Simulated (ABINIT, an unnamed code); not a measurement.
# KMgF3 (Pm-3m): G0W0 on several meshes in ABINIT, part 2 of 2

Aim: the GW shift of KMgF3 (Pm-3m) against the k mesh.

ABINIT 10.8.3.22 (patched build); PBE and many-body steps on it, plane waves. Known limits of the many-body steps: not at the basis limit; coarse k mesh.

So far. Step 4 (2×2×2): The gap on the mesh goes from 7.35 eV to 11.13 eV, a correction of +3.78 eV. Step 5 (Empty states on the mesh, 4×4×4 mesh, 67 bands): On this mesh the gap is 7.354 eV.

## (7) 4×4×4

This step: G0W0 on PBE, plane waves, norm-conserving pseudopotentials.

The input, run.abi:

```
acell 3*1.0 Angstrom
rprim 
  3.985900000000 0.000000000000 0.000000000000
  0.000000000000 3.985900000000 0.000000000000
  0.000000000000 0.000000000000 3.985900000000
ntypat 3
znucl 19 12 9
natom 5
typat 1 2 3 3 3
xred 
  0.500000000000 0.500000000000 0.500000000000
  0.000000000000 0.000000000000 0.000000000000
  0.500000000000 0.000000000000 0.000000000000
  0.000000000000 0.500000000000 0.000000000000
  0.000000000000 0.000000000000 0.500000000000
pp_dirpath "pseudos"
pseudos "K.upf, Mg.upf, F.upf"
ecut 38
ngkpt 4 4 4
nshiftk 1
shiftk 0 0 0
kptopt 1
chksymbreak 0
istwfk *1
occopt 1
irdwfk 1
optdriver 4
nband 61
gwcalctyp 0
ecutsigx 38
symsigma 1
nkptgw 2
kptgw 
  0.5000000000 0.5000000000 0.5000000000
  0.0000000000 0.0000000000 0.0000000000
bdgw 
  18 23
  18 23
ecuteps 4.2
irdscr 1
ppmodel 1
indata_prefix "in"
outdata_prefix "out"
tmpdata_prefix "tmp"
```

Started as:

```sh
$ abinit run.abi > log
```

Numbers of over 12 decimals in the logs are rounded to 6 here.

The program printed:

```text
.Version 10.8.3.22 of ABINIT. v10.8.2 released Aug 2026.

 Symmetries : space group Pm -3 m (#221); Bravais cP (primitive cubic)
[... echo of the input left out ...]
== DATASET  1 ==================================================================
-   mpi_nproc: 1, omp_nthreads: -1 (-1 if OMP is not activated)

--- !DatasetInfo
iteration_state: {dtset: 1, }
dimensions: {natom: 5, nkpt: 10, mband: 61, nsppol: 1, nspinor: 1, nspden: 1, mpw: 4801, }
cutoff_energies: {ecut:  38.0, pawecutdg:  -1.0, }
electrons: {nelect:   4.00000000E+01, charge:   0.00000000E+00, occopt:   1.00000000E+00, tsmear:   1.00000000E-02, }

 SIGMA: Calculation of the GW corrections

 Based on a program developped by R.W. Godby, V. Olevano, G. Onida, and L. Reining.
 Incorporated in ABINIT by V. Olevano, G.-M. Rignanese, and M. Torrent.
.Using double precision arithmetic ; gwpc =  8

[... cell and pseudopotentials left out ...]
--------------------------------------------------------------------------------

 ==== K-mesh for the wavefunctions ====
 Number of points in the irreducible wedge :    10
[... list of points left out ...]
 Together with 48 symmetry operations and time-reversal symmetry
 yields    64 points in the full Brillouin Zone.

 ==== Q-mesh for screening function ====
 Number of points in the irreducible wedge :    10
[... list of points left out ...]
 Together with 48 symmetry operations and time-reversal symmetry
 yields    64 points in the full Brillouin Zone.

 vcoul_init : cutoff-mode = AUXILIARY_FUNCTION
 q-points for optical limit:   1
     1)      0.000010    0.000020    0.000030
 setmesh: FFT mesh size selected  =    45x   45x   45
          total number of points  =        91125

 Number of electrons calculated from density =   40.0000; Expected =   40.0000
[...]
number of omega for Sigma on real axis              0
 max omega for Sigma on real axis  [eV]           0.00
 zcut for avoiding poles [eV]                     0.10

 EPSILON^-1 parameters (SCR file):
 dimension of the eps^-1 matrix on file            179
 dimension of the eps^-1 matrix used               179
 number of plane-waves for wavefunctions          4801
 number of bands                                    61
 number of q-points in IBZ                          10
 number of frequencies                               2
 number of real frequencies                          1
 number of imag frequencies                          1

 matrix elements of self-energy operator (all in [eV])

 Perturbative Calculation

--- !SelfEnergy_ee
iteration_state: {dtset: 1, }
kpoint     : [   0.500,    0.500,    0.500, ]
spin       : 1
KS_gap     :   10.483
QP_gap     :   15.375
Delta_QP_KS:    4.892
data: !SigmaeeData |
     Band     E0 <VxcDFT>   SigX SigC(E0)      Z dSigC/dE  Sig(E)    E-E0       E
       18   0.825 -22.987 -30.735   5.105   0.827  -0.209 -25.173  -2.185  -1.360
       19   0.825 -22.987 -30.735   5.105   0.827  -0.209 -25.173  -2.185  -1.360
       20   0.825 -22.987 -30.735   5.105   0.827  -0.209 -25.173  -2.185  -1.360
[...]
--- !SelfEnergy_ee
iteration_state: {dtset: 1, }
kpoint     : [   0.000,    0.000,    0.000, ]
spin       : 1
KS_gap     :    7.679
QP_gap     :   11.631
Delta_QP_KS:    3.951
data: !SigmaeeData |
     Band     E0 <VxcDFT>   SigX SigC(E0)      Z dSigC/dE  Sig(E)    E-E0       E
[...]
22  10.942 -10.109  -4.741  -2.562   0.901  -0.110  -7.580   2.529  13.471
       23  10.942 -10.109  -4.741  -2.562   0.901  -0.110  -7.580   2.529  13.471

== END DATASET(S) ==============================================================
================================================================================

 -outvars: echo values of variables after computation  --------
           etotal      0.0000000000E+00
            nband          61
             nkpt          10
          spgroup         221
 [... the other variables as echoed above ...]

 Calculation completed.
```

This step gave:

| Quantity | Value |
| --- | --- |
| G0W0 gap on the points computed | 11.28 eV |
| starting gap on the mesh | 7.354 eV |
| k of the valence top | 0.5, 0.5, 0.5 |
| k of the conduction bottom | 0, 0, 0 |
| Z at the valence top | 0.827 |
| Z at the conduction bottom | 0.899 |
| least direct G0W0 gap on the computed points | 11.63 eV |

Against G0W0 in ABINIT (2×2×2 mesh, 61 bands, screening to 114.3 eV, Godby-Needs plasmon pole), the gap moves by +0.145 eV.

## (8) The runs together

| run | mesh | bands | screening cutoff (eV) | DFT gap (eV) | gap on the mesh (eV) | direct (eV) | ε∞ used |
| --- | --- | --- | --- | --- | --- | --- | --- |
| 2×2×2 | 2×2×2 | 61 | 114.3 | 7.354 | 11.131 | 11.495 | 2.01 |
| 4×4×4 | 4×4×4 | 61 | 114.3 | 7.354 | 11.276 | 11.631 | 1.98 |

## (9) Outcome

* 2×2×2: 11.131 eV
* 4×4×4: 11.276 eV
* known limits: not at the basis limit; coarse k mesh

What this shows: 4×4×4: +0.145 eV against 2×2×2. Bands and cutoff are finite, so the gap is not at the basis limit. The miss can reach some tenths of an eV and take either sign; the mesh is an error of its own. In the G0W0 runs levels were corrected at 2 k points alone, so a gap called «on the mesh» is the least over those, and an edge elsewhere would be missed. The 2×2×2 mesh is coarse for this cell, which bears on the long-range parts of exchange and screening. This is the ideal cubic cell; many perovskites, halides above all, are cubic only on average, and local tilts or off-centring can widen the gap.

[Paths, hosts, dates, memory and timing lines, banners, echoed tables and standing remarks are left out of the program output.]

[Logs are printed without paths, hosts, clocks, repeated set-up lines and the standing remarks that a program may print on its own settings, such as how far it seeks lower states.]

[Runs of the session that timed out or met a known fault of the program may be left out.]

[Hosts, paths, dates, database ids (printed as entryN), source tags and the programs' standing remarks are cut or masked in the printed files.]

[G0W0 gaps are taken among the corrected bands and points alone; a level outside them can change the order at an edge.]

[Where the unnamed code stands beside ABINIT at settings called matched, ABINIT's density can come from a denser mesh and the files from another edition; pairs whose starting gaps differed by over 0.03 eV were left out, so agreement reads better than it is.]
